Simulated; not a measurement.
# Charge state +1 of Bi_Si in SiO2 (P3_121), part 2 of 2

How does the lattice of SiO2 (P3_121) respond to Bi_Si at charge +1, and which states lie at the filling edge? The model is a cell of 72 host atoms with 1 Si taken out and 1 Bi put in.

Plane-wave PAW DFT, r2SCAN; relaxation and single points of a defect supercell at fixed charge in a uniform background.

So far: Starting point; Relaxation, r2SCAN.

## (3) Levels and charges at this geometry

Level of this step: plane-wave PAW DFT, r2SCAN; single point of a charged defect supercell on the structure relaxed with r2SCAN; PAW set soft_1.

The relaxed structure is kept and the sampling changed to a 2×2×2 shifted mesh. This run also reports how far each state near the gap is spread, and the spin density at the nuclei.

The sampling is now a 2×2×2 shifted mesh.

File qp1_M2.point/input.yaml:

```yaml
crystal:
  checkpoint: "../qp1_M2.relax.run"
  host: checkpoint
total_charge: 1
basis:
  ecutwfc: 500
  xc_grid: 2
hamiltonian:
  xc: r2scan
  pseudopotentials: { kind: paw, paw: { folder: soft_1 } }
kpoints:
  mp_grid: { grid: [2, 2, 2], shift: [0.5, 0.5, 0.5] }
magnetization:
  spin_polarized: true
  initial_magnetization: 2
  spin_locking: { lock_magnetization: hard }
scf:
  occupations: { method: fermi_dirac, width: 0.01 }
  max_iter: 60
output:
  forces: true
  eigenvalues: true
  charged_corrections:
    epsilon: [2.49, 2.49, 2.52]
    static_epsilon: [4.64, 4.64, 4.86]
    defect_position: [0.265514, 0.265514, 0.5]
  eigenstates: { localisation: true }
  populations: true
  efg: {}
  band_densities: [{ bands: [v1, v1] }, { bands: [c1, c1] }]
  write_density: true
  write_potential: true
  volumetric_format: npy
  elf: true
checkpoint:
  read: "../qp1_M2.relax.run"
  write: "../qp1_M2.point.run"
  compress: false
  write_wavefunctions: false
  write_every: 100000
```

On the command line:

```bash
> dft run input.yaml --threads 4 --pin off --max-ram 15073MiB --backend cpu --events-out ev --progress --plain --runs-dir out
```

Numbers of over 12 decimals in the logs are rounded to 6 here.

The log of the run:

```text
[...]
crystal.checkpoint: the structure is that of <dir>, a `relax` run, at its step 14: its result, under r2scan at a charge of 1 e; 72 atoms read, 0 with a starting moment; crystal.structure_sha256 for this input is
Bi: output.efg is read without spin–orbit coupling, which moves field gradients at and beside such atoms by some per cent and up to a factor of two; PAW files take it under magnetization.noncollinear and magnetization.spin_orbit
[...]
Crystal: 72 atoms, lattice volume = 908.797 Å³
Basis set: ecut = 500 eV, 23025 PW (Γ), exchange–correlation on 144×144×160 points (8 copies of the dense FFT grid, shifted against one another)
Bands: 270, of which v1, the nominal top of the filled ones, is band 197 counted from 1 (196 counted from 0)
Symmetry: 1 space group operations
[...]
k-points: 4 of 8 (time reversal used)
[...]
Stability of the state it starts from, as read at its close in the collinear treatment: not read, because the mixer in use, unlike msr1, does not test its closes by its own steps (another_mixer); its run was given moments
Starting moments: Σ|m| = 2 μB on 72 of 72 sites; this step starts from the density that it was given
[...]
SCF iter   1: F=—  HF=-54490.786428 eV  |F-HF|=—  |Δ(HF+E_count)|=         —  Δρ=1.96e-3 (↑4.00e-5 ↓1.96e-3)  dr2=4.47e-2  dr2_τ=6.34e-4  dr2_m=7.97e-3  M=2.000 μB ∫|m|=2.265 μB  β_m=1.20  ethr=1.15e-5  ⟨swp⟩=7.0  Hψ=16435  notcnv=0
[...]
spin=Collinear: Kerker preconditioning applied to the charge; magnetization (m = ρ↑ − ρ↓) channel mixes plain (no charge-response kernel on spin).
SCF iter   2: F=—  HF=-54490.785570 eV  |F-HF|=—  |Δ(HF+E_count)|=   8.58e-4  Δρ=1.12e-3 (↑6.69e-4 ↓1.12e-3)  dr2=4.31e-2  dr2_τ=1.13e-4  dr2_m=7.50e-4  M=2.000 μB ∫|m|=2.259 μB  β_m=1.20  ethr=1.14e-5  ⟨swp⟩=3.4  Hψ=3987  notcnv=0  κ⁻¹=1.0e0(r=1)
[...]
SCF iter  23: F=-54490.784545 eV  HF=-54490.784545 eV  |F-HF|=4.41e-8  |Δ(HF+E_count)|=   3.35e-9  Δρ=9.42e-7 (↑7.97e-7 ↓9.42e-7)  dr2=5.83e-8  dr2_τ=3.44e-10  dr2_m=1.23e-9  M=2.000 μB ∫|m|=2.260 μB  ethr=2.54e-11  ⟨swp⟩=10.2  Hψ=14227  notcnv=0
SCF 1 converged in 23 iterations: F = -54490.784545 eV  dr2 = 5.83e-8
[...]
this state was not tested for a lower state beside it, because the mixer in use, unlike msr1, does not test its closes by its own steps (another_mixer; see scf.mixing.algorithm and scf.lower_state_search)
SCF converged after 23 iterations
Magnetization: 2.0000 μB (198.0000 up, 196.0000 down)
Absolute magnetization: 2.2553 μB (∫|ρ↑−ρ↓|, with the PAW one-centre terms)
[...]
Per-site moments (μB) at R_I (Å): [(-0.000397999, 0.665204), (-0.00101396, 0.659583), (-0.000387672, 0.663310), [... 69 left out ...]
Free energy (F): -54490.784545 eV
[...]
Internal energy: -54490.776339 eV  (E = F + TS)
E sigma→0 (E₀):  -54490.780442 eV
Entropy (-TS):   -0.008205 eV (-0.114 meV/atom)
Fermi energy:    2.922729 (↑ 6.235838, ↓ 2.377295) eV
[...]
--- Forces (eV/Å), atoms counted from 1 ---
  atom   1  Si    -0.07217275     0.03733836    -0.18427221
  atom   2  Si    -0.11632287    -0.03258105     0.00747101
  [... 1 atom left out ...]
  atom   4  O      0.04906096     0.00362506    -0.03585535
  [... 4 atoms left out ...]
  atom   9  O      0.00373119    -0.00780185    -0.02169060
  atom  10  Bi    -0.03995909     0.02116568     0.04801749
  [... 1 atom left out ...]
  atom  12  Si    -0.03451151    -0.00699199     0.03425430
  [... 1 atom left out ...]
  atom  14  O      0.00729961    -0.03608469    -0.01173228
  [... 1 atom left out ...]
  atom  16  O     -0.02353057     0.03461084    -0.04997255
  [... 15 atoms left out ...]
  atom  32  O      0.00853399    -0.00623529    -0.02277786
  [... 5 atoms left out ...]
  atom  38  Si     0.10165894     0.04230859     0.00847805
  [... 6 atoms left out ...]
  atom  45  O      0.02151188    -0.00408300     0.00251822
  [... 27 atoms left out ...]
  max |Σ_I F_I| component: 1.58e-3 eV/Å
--- PAW observables at the nuclei: V_zz in 10²¹ V/m², potentials from the cell's mean, atoms counted from 1 ---
  [... 2 lines on atoms farther from the defect left out ...]
  atom   2  Si V_zz =    +0.764173   η = 0.3649   by run symmetry: allowed
            electrostatic potential = -1354.699337 V   contact ρ = 12845.821349 e/Å³   contact ρ_s (e/Å³): all electrons -0.108880, valence -0.105457
  [... 2 lines on atoms farther from the defect left out ...]
  atom   4  O  V_zz =    +8.334839   η = 0.8421   by run symmetry: allowed
[...]
atom   9  O  V_zz =    +9.380408   η = 0.6477   by run symmetry: allowed
[...]
atom  10  Bi V_zz =    -9.708863   η = 0.6310   by run symmetry: allowed
[...]
atom  12  Si V_zz =    -0.983336   η = 0.2844   by run symmetry: allowed
[...]
atom  14  O  V_zz =    +6.282073   η = 0.4037   by run symmetry: allowed
[...]
atom  16  O  V_zz =    +9.069375   η = 0.3826   by run symmetry: allowed
[...]
atom  32  O  V_zz =    +8.534874   η = 0.1408   by run symmetry: allowed
[...]
atom  38  Si V_zz =    -1.296610   η = 0.8941   by run symmetry: allowed
[...]
atom  45  O  V_zz =    +8.453537   η = 0.3689   by run symmetry: allowed
[...]
F Makov-Payne    = n/a  (the rows are of the electrons' constant alone; dft place-levels tells what screens the charge)
[...]
--- Band table (eV; the first three rows and the last of 8) ---
[...]
[... further k-points left out ...]
--- Löwdin populations: 72 sites ---
  site symbol       q [e]    m [muB]
     0     Si      2.1896    -0.0030
     1     Si      2.2348    -0.0110
  [... 1 atom left out ...]
     3      O      6.7150     0.3431
  [... 4 atoms left out ...]
     8      O      6.7680     0.1563
     9     Bi     13.1027     0.2044
  [... 1 atom left out ...]
    11     Si      2.2210    -0.0023
  [... 1 atom left out ...]
    13      O      6.6835     0.4228
  [... 1 atom left out ...]
    15      O      6.7800     0.1159
  [... 15 atoms left out ...]
    31      O      6.7776     0.0222
  [... 5 atoms left out ...]
    37     Si      2.2287    -0.0029
  [... 6 atoms left out ...]
    44      O      6.7901     0.0079
  [... 27 atoms left out ...]
  spilling = 0.013093 (of n_electrons = 394.000000)
--- Band densities, each state counted as filled ---
  window                                       electrons  max residual (eV)  cut levels
  bands: [v1, v1]                    1.000000 + 1.000000             1.0e-7           0
  bands: [c1, c1]                    1.000000 + 1.000000             1.8e-5           0
```

The job ended after 7.1 min (4 threads of Arm Neoverse V2, shared host; peak memory 6.4 GiB; 26 min of CPU time).

Under r2SCAN at a 2×2×2 shifted mesh the largest force component on this structure is 0.18 eV/Å, so it isn't at rest in these settings.

States next to the filling edge at the first k-point, on the run's own zero (eigenstates.tsv). The participation number counts the atoms that a state is spread over, of 72; bands count from 0.

```tsv
spin	band	energy (eV)	occupation	participation	largest share on	share
down	190	2.181	1.00	31.2	O13	0.08
down	191	2.236	1.00	37.6	O24	0.06
down	192	2.244	1.00	30.5	O70	0.08
down	193	2.280	1.00	27.3	O4	0.09
down	194	2.331	0.99	23.2	O14	0.14
down	195	2.359	0.86	21.4	O4	0.10
down	196	2.391	0.20	26.0	O14	0.12
down	197	4.516	0.00	5.9	O4	0.23
down	198	9.401	0.00	5.8	Bi10	0.36
down	199	9.428	0.00	6.3	Bi10	0.34
down	200	9.814	0.00	61.9	Bi10	0.04
up	192	2.174	1.00	31.5	O61	0.07
up	193	2.187	1.00	27.4	O5	0.07
up	194	2.208	1.00	35.2	O68	0.06
up	195	2.250	1.00	30.7	O62	0.06
up	196	2.292	1.00	30.4	O63	0.07
up	197	3.454	1.00	6.3	Bi10	0.24
up	198	9.072	0.00	5.2	Bi10	0.40
up	199	9.093	0.00	5.3	Bi10	0.38
up	200	9.745	0.00	46.0	Bi10	0.08
up	201	10.341	0.00	12.1	Bi10	0.24
up	202	10.631	0.00	57.7	Bi10	0.03
```

Valence electrons by atom (Löwdin), nearest atoms first, with the excess over far atoms of the same element, which can also hold differences between inequivalent host sites (the log counts sites from 0):

```tsv
atom	distance from the centre (Å)	electrons	excess
Bi10	0.29	13.103	-
O16	1.79	6.780	0.002
O4	2.08	6.715	-0.063
O9	2.08	6.768	-0.010
O14	2.30	6.684	-0.095
Si12	3.07	2.221	0.029
Si2	3.21	2.235	0.043
Si38	3.29	2.229	0.037
```

The largest moments in the atoms' spheres: O14 0.34, O4 0.28, O9 0.13, O16 0.10, Bi10 0.08, O35 0.08 μB.

Contact couplings A = (2/3) μ0 ge μB gN μN ρs / (2S h), for each element's most abundant magnetic isotope:

```tsv
atom	isotope	distance from the centre (Å)	contact spin density (e/Å³)	A (MHz)
Bi10	209Bi	0.29	207	11230.7
O14	17O	2.30	1.14	-51.3
O4	17O	2.08	0.787	-35.4
O9	17O	2.08	0.567	-25.5
O16	17O	1.79	0.528	-23.7
Si30	29Si	3.40	-0.148	9.7
Si2	29Si	3.21	-0.109	7.2
O44	17O	4.41	0.125	-5.6
O35	17O	4.37	0.100	-4.5
O26	17O	3.47	0.0744	-3.3
```

Spin density in the ac plane at fractional y = 0.266, through the centre, with atoms of Si and O and Bi within 0.45 Å of it.

Values in units of 1e-2 e/Å³, 13 rows by 16 columns, each cell a mean:
```
 0.0  0.1  0.3  0.0  0.0  0.1  1.1  0.6  0.0  0.0  0.1  0.0  0.0  0.1  0.8  1.0
 0.0  0.1  0.6  0.4  0.0  0.0  0.3  0.1  0.0  0.0  1.4  1.1  0.0  0.1  0.5  0.0
 0.0  0.0  0.0  0.0  0.0  0.0  0.0  0.0  0.0  0.0  0.1  0.1  0.0  0.0  0.0  0.0
 0.0  0.0  0.0  0.0  0.0  0.0  0.0  0.0  0.0  0.1  0.0  0.0  0.0  0.0  0.0  0.0
 0.0  0.0  0.0  0.0  0.0  0.0  0.0  0.0  0.0  0.0  0.0  0.0  0.0  0.0  0.0  0.0
 0.0  0.2  1.2  1.7  0.2  0.4 -0.1 -0.1  0.0  0.0  0.0  0.0  0.0  0.0  0.0  0.0
 0.1  0.3  2.7  3.3  0.1  0.3  1.9  5.6  4.4  0.6  0.0  0.0  0.0  0.0  0.1  0.6
 0.0 -0.2 -0.1  0.0  2.4  0.7  2.5  6.4  4.3  0.7  0.2  0.4  0.0  0.0  0.3  0.3
-0.1 -0.2  1.6  0.8 -0.1 -0.1 -0.1 -0.2  0.0  0.0  0.2  0.4  0.1  0.0  0.0  0.0
 0.0 -0.1 -0.1  0.0  0.0  0.0  0.0  0.0  0.0  0.0  0.0  0.0  0.0  0.0  0.0  0.0
 0.1  0.0  0.0  0.0  0.0  0.0  0.0  0.0  0.1  0.1  0.0  0.0  0.0  0.0  0.0  0.0
 0.0  0.0  0.0  0.0  0.0  0.0  0.0  0.0  0.0  0.0  0.0  0.0  0.0  0.0  0.0  0.0
 0.0  0.0  0.0  0.0  0.0  0.0  0.0  0.0  0.0  0.0  0.0  0.0  0.0  0.0  0.1  0.1
```
Columns run along a (9.8 Å), rows up along c (10.8 Å). Atoms in or near the plane, at fractional coordinates: Si at (0.27, 0.00), Si at (0.99, 0.32), O at (0.48, 0.45), Bi at (0.28, 0.49), Si at (0.01, 0.83), O at (0.14, 0.89), O at (0.44, 0.94), Si at (0.77, 0.00), Si at (0.52, 0.33), O at (0.95, 0.44), Si at (0.78, 0.49), Si at (0.50, 0.83), O at (0.93, 0.94).

Valence density in the ac plane at fractional y = 0.266, through the centre, with atoms of Si and O and Bi within 0.45 Å of it. It is the smooth field of the valence electrons, not physical close to the nuclei.

Values in e/Å³, 13 rows by 16 columns, each cell a mean:
```
0.3 0.3 1.0 1.0 0.3 0.9 3.4 2.4 0.3 0.2 0.7 0.7 0.3 1.0 4.3 2.9
0.3 0.7 2.5 1.7 0.3 0.3 1.3 1.2 0.3 0.6 1.8 1.2 0.3 0.4 1.5 1.4
0.3 0.3 0.3 0.2 0.1 0.0 0.1 0.3 0.4 0.4 0.3 0.2 0.0 0.0 0.1 0.2
0.6 0.3 0.1 0.0 0.1 0.0 0.1 0.3 0.8 0.5 0.1 0.0 0.0 0.0 0.0 0.2
0.1 0.1 0.1 0.2 0.2 0.1 0.0 0.1 0.2 0.1 0.0 0.1 0.1 0.1 0.0 0.1
0.0 0.0 0.1 0.8 1.5 0.6 0.1 0.1 0.1 0.0 0.1 0.2 0.3 0.2 0.1 0.1
0.4 0.1 0.3 3.0 5.7 2.3 0.9 2.8 1.3 0.1 0.1 0.3 0.2 0.4 1.8 2.3
0.7 0.2 0.3 1.0 1.7 0.7 0.8 2.9 1.6 0.3 0.8 1.3 0.5 0.5 2.7 4.0
0.3 0.3 0.5 0.3 0.1 0.1 0.1 0.3 0.3 0.3 0.8 1.1 0.3 0.1 0.3 0.5
0.8 0.4 0.1 0.1 0.0 0.0 0.0 0.3 0.8 0.5 0.2 0.1 0.0 0.0 0.1 0.4
0.7 0.3 0.1 0.1 0.1 0.1 0.0 0.2 0.5 0.4 0.1 0.0 0.0 0.0 0.1 0.3
0.1 0.0 0.1 0.2 0.3 0.2 0.1 0.0 0.1 0.0 0.1 0.1 0.2 0.1 0.0 0.1
0.1 0.0 0.1 0.2 0.2 0.3 0.4 0.2 0.1 0.0 0.1 0.2 0.2 0.3 0.4 0.3
```
Columns run along a (9.8 Å), rows up along c (10.8 Å). Atoms in or near the plane, at fractional coordinates: Si at (0.27, 0.00), Si at (0.99, 0.32), O at (0.48, 0.45), Bi at (0.28, 0.49), Si at (0.01, 0.83), O at (0.14, 0.89), O at (0.44, 0.94), Si at (0.77, 0.00), Si at (0.52, 0.33), O at (0.95, 0.44), Si at (0.78, 0.49), Si at (0.50, 0.83), O at (0.93, 0.94).

ELF in the ac plane at fractional y = 0.266, through the centre, with atoms of Si and O and Bi within 0.45 Å of it. It is the smooth field of the valence electrons, not physical close to the nuclei.

Ten even steps from '_' (0.01) to '@' (0.83), each cell a mean:
```
**....++##%%++::::##@@@@@@@@**....==****==::::%%@@%%@@@@
**::++%%@@@@@@++::%%@@%%%%@@**::==##@@@@%%==::%%@@**##@@
++::##@@%%@@@@**..==%%@@@@@@++::##@@@@@@@@++..++%%@@@@@@
::..++@@@@@@%%++__..==****==::..++%%@@@@%%==__..++**##==
::::::--++**==..______......----::--==++++::______......
**##++::________________::++%%%%**::________________..==
##%%**--______....______::**%%@@%%++..______________::++
**##++..__..--++==::____..++%%%%##==______....______..==
----..____..--====--______::====--..______::::::______..
__________..::::::::..__________________..::----..______
..______::==--------::..==++==::______....::::....::----
##::__..++++--..::--::++@@@@@@**..____....::::::**%%@@@@
@@==__..====::..::----##@@%%@@##::__::====::::++@@@@%%@@
@@==....::------==----##%%%%@@##::--**%%@@##::++@@%%**%%
##----++++==------::::++%%@@@@++::**@@@@@@%%--::**%%@@@@
::..==######++::..____::====--..::**@@@@@@%%--__::++**++
--::::==++**++::________....----::--++**##++..____....::
%%##==....::..__________..==##%%##==........______..--##
@@@@**::________________::**%%@@%%++..____________..++%%
@@%%**::______::::..____..++%%%%##==________________==##
**++--______..--====..____::++++--..______......____..==
__________..::==++==..__________________..::::::________
__________....::--::..::::..__________............::::..
--____..::::..::::--**%%%%##--______......::::--##%%%%##
```
Columns run along a (9.8 Å), rows up along c (10.8 Å). Atoms in or near the plane, at fractional coordinates: Si at (0.27, 0.00), Si at (0.99, 0.32), O at (0.48, 0.45), Bi at (0.28, 0.49), Si at (0.01, 0.83), O at (0.14, 0.89), O at (0.44, 0.94), Si at (0.77, 0.00), Si at (0.52, 0.33), O at (0.95, 0.44), Si at (0.78, 0.49), Si at (0.50, 0.83), O at (0.93, 0.94).

## (4) Summary of results

| Item | Value |
| --- | --- |
| charge | +1 |
| total moment | 2.00 μB, locked in the input |
| energy over the lowest state of this charge, uncorrected | 1.66 eV |
| energy gained in the first finished relaxation of this state as set up | 21.41 eV, from the randomly displaced start |
| largest displacement from the ideal sites | 0.76 Å |
| neighbours of Bi10 | O 2.04, O 2.05, O 2.12, O 2.12, Si 3.19, O 3.20, Si 3.26 Å |
| move of Bi10 off its site | 0.30 Å |
| states at the filling edge | filled in part |
| largest moment in an atom's sphere | 0.34 μB on O14 |

At charge +1 the cell relaxes by 21.41 eV from its start (a figure that depends in part on that start) in its first finished relaxation; after the last one (r2SCAN) atoms stand up to 0.76 Å from the ideal sites. Another run of this charge, with another spin or start, lies 1.66 eV lower under r2SCAN at a 2×2×2 shifted mesh, so this is not the ground state. The energy fell by 21.414 eV from the randomly displaced start; against the sites as typed, O14 ends farthest off, by 0.76 Å, once the mean shift is taken out. Under r2SCAN at a 2×2×2 shifted mesh, some levels at the filling edge are filled in part, under a smearing of 0.01 eV. Limits: r2SCAN makes the gap too small and tends to spread out bound carriers; spin–orbit coupling, which can matter with heavy atoms, is left out; force components of up to 0.18 eV/Å remain in a run at the final settings.

[Logs are printed without paths, hosts, clocks, repeated set-up lines and the standing remarks that a program may print on its own settings, such as how far it seeks lower states.]

[Hosts, paths, dates, database ids (printed as entryN), source tags and the programs' standing remarks are cut or masked in the printed files.]

[A defect's name tells the site on which it was built; relaxed atoms can leave that site.]

[For some hosts the program warned that the k-mesh of the response run may be too coarse for force constants and the static dielectric constant; such warnings are not shown here.]
